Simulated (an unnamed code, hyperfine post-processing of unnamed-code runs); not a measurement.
# LiCrSi2O6: isotropic lines and sites in a paramagnetic 7Li spectrum

Calculated values: DFT, PBEsol+U, plane-wave PAW, default files (PAW set soft_2), collinear spin, scalar-relativistic (unnamed code), contact and point-dipole shifts scaled to 320 K with Θ = 0 K (a pure Curie law); spin-only moments, above the ordering temperature.

```xyz
20
Lattice="4.7850 -4.2910 0.0000 4.7850 4.2910 0.0000 -1.8173 0.0000 4.9446" Properties=species:S:1:pos:R:3 pbc="T T T"
Cr    4.3307   -3.5115    1.2362
Cr    3.4220    3.5115    3.7085
Si    2.3833   -0.7927    1.2927
Si    6.2780   -0.7927    1.1796
Si    5.3693    0.7927    3.6519
Si    1.4747    0.7927    3.7651
O     3.3527   -0.0354    0.2270
O     5.3086   -0.0354    2.2453
O     4.4000    0.0354    4.7176
O     2.4440    0.0354    2.6993
O     2.9199   -2.2593    1.6451
O     5.7414   -2.2593    0.8272
O     4.8328    2.2593    3.2995
O     2.0113    2.2593    4.1175
O     0.8323   -0.7365    0.7269
O     7.8290   -0.7365    1.7454
O     6.9204    0.7365    4.2177
O    -0.0763    0.7365    3.1992
Li    4.3307    2.0549    1.2362
Li    3.4220   -2.0549    3.7085
```

7Li MAS at 9.4 T (155.6 MHz), 40 kHz, 320 K; contact and dipolar shift alone, no orbital or quadrupolar part; lines under 1.5 % of the strongest are left out. Lines of the NMR spectrum (strongest = 100):

```
position (ppm)  intensity
        -438.4        3.3
        -181.2         11
          75.9         39
         333.0         31
         590.2         69
         847.3        100
        1104.5         23
        1361.6        2.9
```

Q: Find the isotropic shifts among the lines and assign them to the Li sites.

Sidebands are spaced by 257 ppm (the spinning rate over the resonance of 155.6 MHz). An isotropic line need not be the tallest: it is the area-weighted centre of its own family of sidebands, and the one that stays put when the rate is changed. Isotropic shifts: 590 ppm for atom 19 and the 1 atom equivalent to it (3 Cr through links of 95° (6)), reduced anisotropy -827 ppm.

Cost of the run (unnamed code, SCF and fields at the nuclei, PBEsol+U, spin-polarised, LiCrSi2O6, 20 atoms, k-mesh 4×4×4, cutoff 420 eV): 13 s of wall time on 8 threads of Arm Neoverse V1, shared host.

[Logs are printed without paths, hosts, clocks, repeated set-up lines and the standing remarks that a program may print on its own settings, such as how far it seeks lower states.]

[Hosts, paths, dates, database ids (printed as entryN), source tags and the programs' standing remarks are cut or masked in the printed files.]
